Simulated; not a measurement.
# Effective band structure of YAl2 after a short run at 150 K, part 2 of 3

How much of the parent's band structure survives atomic motion in YAl2 after a short run at 150 K?

DFT, LDA, plane-wave PAW, default files, scalar-relativistic.

So far. Step 2 (Dynamics at 150 K): Mean square displacement at the end: Y 0.0047 Å², Al 0.0061 Å².

## 3. Unfolding onto the small cell

The supercell folds the bands of 4 small cells together. Projecting each state on the small cell's wave vectors undoes that and gives the initial-state part of what angle-resolved photoemission maps, without matrix elements.

The input, input.yaml:

```yaml
crystal:
  lattice:
    - [7.8488734902, 0.0, 0.0]
    - [0.0, 7.8488734902, 0.0]
    - [0.0, 0.0, 7.8488734902]
  atoms:
    - { symbol: "Y", position: [-0.0007671493, 0.0035616267, 0.0027477573] }
    - { symbol: "Y", position: [0.502979793, 0.4999525242, -0.000521553] }
    - { symbol: "Y", position: [0.499618523, 0.0061540025, 0.5021248559] }
    - { symbol: "Y", position: [0.0103896073, 0.4976908604, 0.4976821575] }
    - { symbol: "Y", position: [0.2569194342, 0.2479886387, 0.2425811579] }
    - { symbol: "Y", position: [0.7479076719, 0.7457726246, 0.2540089613] }
    - { symbol: "Y", position: [0.7435928764, 0.2450598312, 0.7476475105] }
    - { symbol: "Y", position: [0.2394595792, 0.7591156124, 0.748197977] }
    - { symbol: Al, position: [0.6396977078, 0.621594462, 0.6220967845] }
    - { symbol: Al, position: [0.132141598, 0.1118074698, 0.6265411014] }
    - { symbol: Al, position: [0.1193462272, 0.6272413732, 0.1260377664] }
    - { symbol: Al, position: [0.6239623384, 0.1142974892, 0.1234106147] }
    - { symbol: Al, position: [0.6239605274, 0.3732900315, 0.3657888737] }
    - { symbol: Al, position: [0.1235401016, 0.8823162537, 0.3688189199] }
    - { symbol: Al, position: [0.1172024041, 0.3723078349, 0.8732328113] }
    - { symbol: Al, position: [0.6237999783, 0.870033196, 0.8708897818] }
    - { symbol: Al, position: [0.378527965, 0.3716373771, 0.6230184111] }
    - { symbol: Al, position: [0.8716653767, 0.8636181937, 0.6148283596] }
    - { symbol: Al, position: [0.8741883825, 0.3770997665, 0.1218271001] }
    - { symbol: Al, position: [0.3788222889, 0.8642037266, 0.1309775525] }
    - { symbol: Al, position: [0.36830775, 0.6252226602, 0.3762364655] }
    - { symbol: Al, position: [0.8834590149, 0.1351759115, 0.3814518305] }
    - { symbol: Al, position: [0.8743827141, 0.6283485468, 0.8728765022] }
    - { symbol: Al, position: [0.3732914514, 0.1261985189, 0.8723658845] }
kpoints:
  mp_grid: { grid: [4, 4, 4] }
scf:
  occupations: { method: fermi_dirac, width: 0.05 }
  n_extra_bands: 25
hamiltonian:
  xc: lda
  pseudopotentials: { kind: paw }
output:
  forces: true
  stress: true
  dos:
    projected:
      site_lists:
        "Y": [0, 1, 2, 3, 4, 5, 6, 7]
        Al: [8, 9, 10, 11, 12, 13, 14, 15, 16, 17, 18, 19, 20, 21, 22, 23]
    de: 0.05
    e_range: [-30, 12]
    method: { smearing: { sigma: 0.1, scheme: gaussian } }
  eigenstates:
    kpoints:
      - [0.0, 0.0, 0.0]
      - [0.0, 0.1, 0.0]
      - [0.0, 0.2, 0.0]
      - [0.0, 0.3, 0.0]
      - [0.0, 0.4, 0.0]
      - [0.0, 0.5, 0.0]
      # [... 33 more points ...]
      - [0.25, 0.0, 0.0]
      - [0.125, 0.0, 0.0]
    e_range: [-9.0, 4.0]
    unfold: { supercell_matrix: [[-1, 1, 1], [1, -1, 1], [1, 1, -1]] }
```

Run with:

```bash
$ dft run input.yaml --threads 4 --pin off --max-ram 10240MiB --backend cpu --events-out ev --progress --plain --runs-dir out
```

Numbers of over 12 decimals in the logs are rounded to 6 here.

Log:

```text
[...]
Crystal: 24 atoms, lattice volume = 483.528 Å³
Basis set: ecut = 420 eV, 9459 PW (Γ)
Bands: 93, of which v1, the nominal top of the filled ones, is band 68 counted from 1 (67 counted from 0)
Symmetry: 1 space group operations
[...]
k-points: 36 of 64 (time reversal used)
[...]
SCF iter   1: F=—  HF=-38183.524932 eV  |F-HF|=—  |Δ(HF+E_count)|=         —  Δρ=4.72e-3  dr2=7.06e-2  ethr=1.77e-3  ⟨swp⟩=6.1  Hψ=13988  notcnv=0  defer=24
[...]
SCF iter   6: F=-38183.514444 eV  HF=-38183.514444 eV  |F-HF|=5.26e-8  |Δ(HF+E_count)|=   1.27e-7  Δρ=2.67e-6  dr2=7.14e-8  ethr=7.35e-11  ⟨swp⟩=11.6  Hψ=14028  notcnv=0
SCF 1 converged in 6 iterations: F = -38183.514444 eV  dr2 = 7.14e-8
[...]
NSCF: frozen V_eff on 41 k-points
SCF converged after 6 iterations
Free energy (F): -38183.514444 eV
[...]
Internal energy: -38183.376645 eV  (E = F + TS)
E sigma→0 (E₀):  -38183.445545 eV
Entropy (-TS):   -0.137799 eV (-5.742 meV/atom)
Fermi energy:    9.087649 eV
[...]
--- Forces (eV/Å), atoms counted from 1 ---
  atom   1  Y     -0.13989254    -0.14471218    -0.08368093
  atom   2  Y     -0.21371043     0.03728681    -0.20176991
  atom   3  Y      0.07318363    -0.40658715    -0.20417400
  atom   4  Y     -0.32132209    -0.07826758     0.07758609
  atom   5  Y     -0.23192762     0.08635494     0.15222323
  atom   6  Y      0.08371944     0.14507600    -0.19717866
  atom   7  Y      0.37777895     0.16666016     0.04524805
  atom   8  Y      0.51801506    -0.53875116     0.14786205
  atom   9  Al    -0.72354708    -0.25641872    -0.13902383
  atom  10  Al    -0.30022373     0.52220926    -0.03920807
  atom  11  Al     0.13191581    -0.07872463    -0.11564016
  atom  12  Al     0.18735964     0.27418590     0.09442119
  atom  13  Al     0.00975701     0.05789677     0.24761951
  atom  14  Al     0.04587735    -0.24785237     0.07157340
  atom  15  Al     0.27234853     0.05503135    -0.08765985
  atom  16  Al    -0.08748475     0.11871375     0.09490771
  atom  17  Al    -0.07928499     0.20588999     0.03240071
  atom  18  Al     0.23712228     0.54577616     0.17230324
  atom  19  Al    -0.05160331    -0.14425640     0.06476781
  atom  20  Al    -0.04149385     0.34303190    -0.36421918
  atom  21  Al     0.31171019    -0.10804836     0.14577161
  atom  22  Al    -0.27425143    -0.23740143    -0.26255248
  atom  23  Al     0.10537606    -0.16615093     0.12523439
  atom  24  Al     0.11057072    -0.15094066     0.22317084
  max |Σ_I F_I| component: 1.73e-5 eV/Å
--- Stress (GPa, compression-positive) ---
       -3.189909       0.077745       0.066779
        0.077745      -3.187276       0.077939
        0.066779       0.077939      -3.252975
  P = ⅓ Tr σ = -3.2101 GPa (-32.101 kbar)
--- Band table (eV; the first three rows and the last of 36) ---
  k-point 0: bands = [... 64 lower, 9.2015, 9.2545, 9.6549, 9.7684, 9.8019, 9.8109, 9.8181, 9.8305, ... 21 higher]
  k-point 1: bands = [... 64 lower, 8.7591, 8.9580, 9.1999, 9.2318, 9.4704, 9.5109, 9.5850, 9.6090, ... 21 higher]
  k-point 2: bands = [... 64 lower, 8.3107, 8.3492, 8.5428, 8.5811, 9.4278, 9.4730, 9.5309, 9.5513, ... 21 higher]
  k-point 35: bands = [... 64 lower, 8.9280, 8.9384, 8.9728, 8.9806, 9.0172, 9.0235, 9.0293, 9.0690, ... 21 higher]
```

The job ended after 72 s (4 threads of Intel Xeon at 2.60GHz (Ice Lake), shared host; peak memory 2.4 GiB).

Numbers from this step:

```
free energy                                    : -38183.5144 eV
energy at zero smearing                        : -38183.4455 eV
smearing term TS                               : 0.1378 eV
Fermi energy                                   : 9.088 eV
pressure                                       : -3.210 GPa
zero of energy                                 : Fermi level
share of occupied states in no projected shell : 0.0051 of the occupied states in the window
DOS at the Fermi level                         : 17.34 states/eV/cell
```

A(k,E), total over k along the path and E. Zero: Fermi level.

Ten even steps from '0' (0.0 eV⁻¹) to '9' (6.5 eV⁻¹), each cell a mean:
```
664410000110123466548511122200
013662001211223210121365322330
002125323232133100021211321122
110002586554310111111000144458
100002753112310011000000213455
000024245322221000001464221024
001442101331222000014312210120
013321000125122300052000134300
255200000121444442522444334200
952210000101234589642100321310
763112112121001367510001100031
125532342100001321354321000014
210245542222222112112443210014
010000012000011110100001112331
001000000222210100010000122100
000100000000001000001000000000
000010000000010000001100000000
000001000001100000000111110000
000000233221000000000001113333
000000221222000000000000121112
000011000000110000000121100000
000210000000012000002000000000
```
Columns: k along the path (Å⁻¹) from 0 to 3.59 (not evenly spaced); rows upwards: E (eV) from -8.7 to 2.79.

Peaks of A(k,E) at the labelled points: for each region the eleven nearest the zero at most, each over 6 % of that point's highest, and the highest may be left out; weight and spread sum the levels within three half widths or 0.3 eV, so near peaks share levels. Peaks of the spectral function, the first 40 of 46 rows:

```
point  weight on  E (eV)  A (1/eV)  weight near the peak  rms spread of levels (eV)
    Γ      total    -3.6     2.851                 1.021                      0.079
    Γ      total   -2.66     9.637                  2.92                      0.023
    Γ      total   -2.28     10.45                 2.958                      0.014
    Γ      total   -1.96     7.319                 1.977                      0.007
    Γ      total    0.56     2.728                 0.976                      0.079
    Γ      total    2.54      9.26                 2.935                      0.009
    X      total   -7.16     4.867                 1.994                      0.079
    X      total   -3.74     5.034                 2.015                      0.069
    X      total   -3.22     5.667                 1.957                       0.04
    X      total    0.08     5.296                 1.998                      0.058
    X      total    0.76     9.226                 4.659                      0.117
    U      total   -3.76     3.031                 0.989                      0.051
    U      total   -2.86     3.195                 0.984                      0.018
    U      total   -1.58     3.169                 0.958                      0.029
    U      total   -0.82     3.797                 1.942                       0.11
    U      total   -0.62     3.861                 1.946                       0.11
    U      total       0     3.318                 0.993                      0.033
    U      total    0.86     5.627                 2.006                      0.073
    U      total    1.26      3.79                 1.201                      0.081
    U      total    1.64     3.212                  1.04                       0.09
    U      total    2.34     2.428                 0.975                      0.082
    K      total   -3.78     3.204                 0.996                      0.024
    K      total   -2.86     3.219                 0.988                      0.019
    K      total   -1.56     2.955                 0.972                       0.06
    K      total   -0.82     3.735                 1.946                      0.108
    K      total   -0.62     3.862                 1.971                      0.113
    K      total       0     3.301                 0.989                      0.033
    K      total    0.86     5.552                 2.012                      0.075
    K      total    1.26     3.737                 1.134                      0.075
    K      total    1.62     3.477                 1.046                      0.069
    K      total    2.36     2.853                 0.999                      0.066
    L      total   -7.86     2.105                 1.002                      0.075
    L      total   -7.76     2.186                 1.002                      0.075
    L      total   -6.68     2.288                 0.995                      0.072
    L      total   -3.74     4.875                 1.986                       0.07
    L      total   -3.28     2.943                 1.015                      0.048
    L      total   -1.64     5.759                 2.008                      0.039
    L      total   -0.12     6.398                 2.997                      0.096
    L      total    2.02     7.177                  2.99                      0.103
    W      total   -7.08     5.194                 1.984                      0.067
```

The DOS has structure finer than the step of the table below, so its rows give means over 1 eV, whole bins alone (the curve runs from -24.2 to 2.58 eV). Peaks (eV: height): total -22.3: 92.4, -22.0: 94.5, -1.6: 25.9, 2.0: 23.4; Al 3p -2.6: 8.84, -2.1: 11.8, -1.6: 15.2, -0.7: 9.60; Y 4d 0.0: 10.9, 1.0: 10.5, 1.4: 9.73, 2.0: 12.9; Al 3s -8.3: 2.94, -7.6: 4.15, -6.5: 3.20, -3.7: 6.29; Y 5s -4.7: 1.23, -2.6: 0.936, 1.5: 1.38, 2.1: 1.44.

* holds the states left over by the projection beside any projected weight of its own. The DOS by E, zero at the Fermi level; means over each step; values in states/eV/cell:

```
E (eV)  total   Al 3p     Y 4d    Al 3s     Y 5s    Y 5p*  Y 4p
   -23   2.62  0.0690   0.0131  0.00929  0.00214        0  2.52
   -22   45.4   0.704    0.183   0.0725   0.0883        0  44.3
   -21      0       0        0        0        0        0     0
   -20      0       0        0        0        0        0     0
   -19      0       0        0        0        0        0     0
   -18      0       0        0        0        0        0     0
   -17      0       0        0        0        0        0     0
   -16      0       0        0        0        0        0     0
   -15      0       0        0        0        0        0     0
   -14      0       0        0        0        0        0     0
   -13      0       0        0        0        0        0     0
   -12      0       0        0        0        0        0     0
   -11      0       0        0        0        0        0     0
   -10      0       0        0        0        0        0     0
    -9   1.02   0.142  0.00997    0.591    0.270  0.00910     0
    -8   5.49    1.80    0.290     2.79    0.494    0.119     0
    -7   4.46    2.07    0.552     1.64    0.120   0.0819     0
    -6   3.96    2.04    0.549     1.21    0.112   0.0497     0
    -5   4.22    2.33    0.405    0.952    0.457   0.0740     0
    -4   11.2    5.02     2.09     3.35    0.457    0.248     0
    -3   6.60    3.64     1.40     1.03    0.410    0.120     0
    -2   14.6    9.08     4.01    0.745    0.509    0.291     0
    -1   12.9    6.31     5.06    0.935    0.258    0.309     0
     0   12.0    3.91     6.91    0.430    0.433    0.368     0
     1   13.6    2.47     8.71     1.01    0.678    0.782     0
     2   16.4    3.84     8.60     1.28    0.967     1.71     0
```

Simulated valence spectra by photon energy, shown to 13 eV, since a deeper line would dwarf them at some energies; the 100 % can be that line's tail at the edge; this run's widths, added to any smearing of the DOS itself: Gaussian 0.1 eV, Lorentzian 0.2 eV plus 0.03 an eV of depth. The intensity by binding energy, zero at the Fermi level; values in % of the maximum within 13 eV:

```
binding energy (eV)  21.2 eV  40.8 eV  60 eV  1486.7 eV  9251.7 eV
               -1.0     2.64     3.05   2.71       3.49       3.49
               -0.5     6.46     6.81   5.57       7.14       5.62
                0.0     69.0     65.9   45.9       63.7       34.5
                0.5     88.5     88.7   70.9       87.3       55.6
                1.0     69.4     74.3   69.5       73.1       51.2
                1.5     71.3     81.6   87.8       74.8       47.9
                2.0     53.2     67.0   83.6       61.8       51.9
                2.5     35.7     49.8   69.4       50.0       54.8
                3.0     17.8     25.5   35.6       29.2       37.3
                3.5     34.3     47.9   64.3       61.7       77.4
                4.0     28.0     44.5   68.0       58.7       83.2
                4.5     15.4     29.5   51.7       39.3       67.2
                5.0     7.69     15.9   28.5       21.6       38.4
                5.5     6.76     12.4   20.4       16.7       24.7
                6.0     7.82     15.2   25.8       20.9       31.6
                6.5     13.3     25.8   44.6       36.1       55.0
                7.0     8.77     18.0   31.6       27.1       42.7
                7.5     7.90     19.9   38.2       33.8       59.4
                8.0     5.50     17.1   34.9       32.4       64.2
                8.5     2.74     10.6   22.0       22.6       50.6
                9.0     1.22     5.22   10.1       11.9       27.8
                9.5    0.593     2.50   3.81       5.51       11.7
               10.0    0.402     1.90   2.39       4.25       8.67
               10.5    0.307     1.71   1.87       3.94       7.97
               11.0    0.247     1.66   1.63       3.92       7.93
               11.5        -     1.67   1.51       4.05       8.22
               12.0        -     1.73   1.46       4.28       8.71
               12.5        -     1.83   1.46       4.60       9.39
```

Maxima picked by a test of local sharpness, so broad peaks and shoulders can be missing; peaks within 0.45 eV of a curve's cut are left out. Valence peaks, by row, the first 40 of 41 rows:

```
photon energy (eV)  binding energy (eV)  height (% of the maximum within 13 eV)  main shell  its share (%)
              21.2                  7.6                                   8.166        Y 4d          75.87
              21.2                  6.5                                   13.51        Y 4d          86.18
              21.2                  3.7                                   41.74        Y 4d          91.89
              21.2                  1.6                                   80.27        Y 4d          96.47
              21.2                 0.75                                   96.04        Y 4d          97.39
              21.2                 0.15                                     100        Y 4d          98.37
              40.8                 22.2                                   681.5        Y 4p          99.55
              40.8                  7.7                                   22.02       Al 3s          49.03
              40.8                  6.5                                   26.16        Y 4d          36.23
              40.8                  3.7                                      60        Y 4d          52.01
              40.8                  2.5                                   50.03        Y 4d          54.61
              40.8                  1.6                                   92.23        Y 4d          68.32
              40.8                 0.75                                     100        Y 4d           76.1
              40.8                  0.4                                   90.02        Y 4d          81.27
              40.8                 0.15                                   96.02        Y 4d          83.36
                60                 22.2                                   438.7        Y 4p          98.91
                60                  7.7                                   43.57       Al 3s          59.07
                60                  6.5                                   45.19       Al 3p          48.98
                60                  3.7                                   83.26       Al 3s          43.85
                60                  2.5                                   69.81       Al 3p          70.73
                60                 2.05                                   84.21       Al 3p          75.67
                60                 1.65                                     100       Al 3p          70.74
                60                 0.75                                   87.88       Al 3p          56.85
                60                 0.15                                   68.31       Al 3p          55.43
              1487                 22.2                                    1841        Y 4p          99.84
              1487                  7.7                                   38.91       Al 3s          71.31
              1487                  6.5                                   36.48       Al 3s          56.64
              1487                  3.7                                   78.64       Al 3s          50.05
              1487                  2.5                                   50.25        Y 4d           53.1
              1487                 1.65                                   85.34        Y 4d          71.86
              1487                 0.75                                     100        Y 4d           74.3
              1487                  0.4                                   87.97        Y 4d           81.2
              1487                 0.15                                   92.19        Y 4d          84.77
              9252                 22.2                                    3829        Y 4p           99.9
              9252                 7.75                                   72.19       Al 3s          74.22
              9252                  6.5                                   55.61       Al 3s           71.7
              9252                  3.7                                     100       Al 3s          75.94
              9252                  2.6                                   56.65       Al 3s          38.65
              9252                 2.05                                    52.6        Y 5s          37.53
              9252                 1.65                                   58.07        Y 4d           34.2
```

(Part 2 of 3 ends here.)

[Logs are printed without paths, hosts, clocks, repeated set-up lines and the standing remarks that a program may print on its own settings, such as how far it seeks lower states.]

[Hosts, paths, dates, database ids (printed as entryN), source tags and the programs' standing remarks are cut or masked in the printed files.]

[Maps of the electrostatic potential energy from the program leave out the sawtooth potential of an applied field or a dipole correction, so their vacuum need not be flat; work functions include it.]
